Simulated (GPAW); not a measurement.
SrGaSnH (P3m1), treated twice.

```
Sr Ga Sn H
1.0
     4.48290    0.00000    0.00000
    -2.24145    3.88231    0.00000
     0.00000    0.00000    5.19120
Sr Ga Sn H
1 1 1 1
Direct
  0.00000 0.00000 0.00000
  0.66667 0.33333 0.60060
  0.33333 0.66667 0.45210
  0.66667 0.33333 0.93660
```

The cell and positions come from the Crystallography Open Database and are kept as given unless a step says otherwise.

The first (GPAW, G0W0 on LDA, PAW, 3×3×2 mesh, 141 bands, screening to 78 eV, Godby-Needs plasmon pole) moved the gap on the mesh from 0.29 eV to 1.19 eV.

Q: What gap does the second give (GPAW, one-shot HSE06 on LDA, PAW, 3×3×2 mesh, static)?

1.07 eV, that is −0.11 eV from the first. A hybrid holds a fixed share of exchange, and no screening is computed.

The 3×3×2 mesh is coarse for this cell, which bears on the long-range parts of exchange and screening.

Measured cost of this study's runs, whether or not they are used above (GPAW, SrGaSnH, 4 atoms, cutoff 600 eV), all on 4 MPI ranks of Intel Xeon 6975P-C (Granite Rapids), shared host:

| run | level | k-mesh | bands | screening cutoff | frequencies | wall time |
| --- | --- | --- | --- | --- | --- | --- |
| SCF | LDA | 6×6×6 | – | – | – | 11 s |
| states at fixed density | LDA | 3×3×2 | 314 | – | – | 38 s |
| G0W0 | LDA | 3×3×2 | 141 | 78 eV | plasmon pole | 17 s |
| hybrid levels | HSE06 on LDA | 3×3×2 | – | – | – | 3 s |

Each time is that of one step. Some steps read the files of earlier runs, which need not all be listed here.

[Paths, hosts, dates, memory and timing lines, banners, echoed tables and standing remarks are left out of the program output.]

[Logs are printed without paths, hosts, clocks, repeated set-up lines and the standing remarks that a program may print on its own settings, such as how far it seeks lower states.]

[Runs of the session that timed out or met a known fault of the program may be left out.]

[Hosts, paths, dates, database ids (printed as entryN), source tags and the programs' standing remarks are cut or masked in the printed files.]
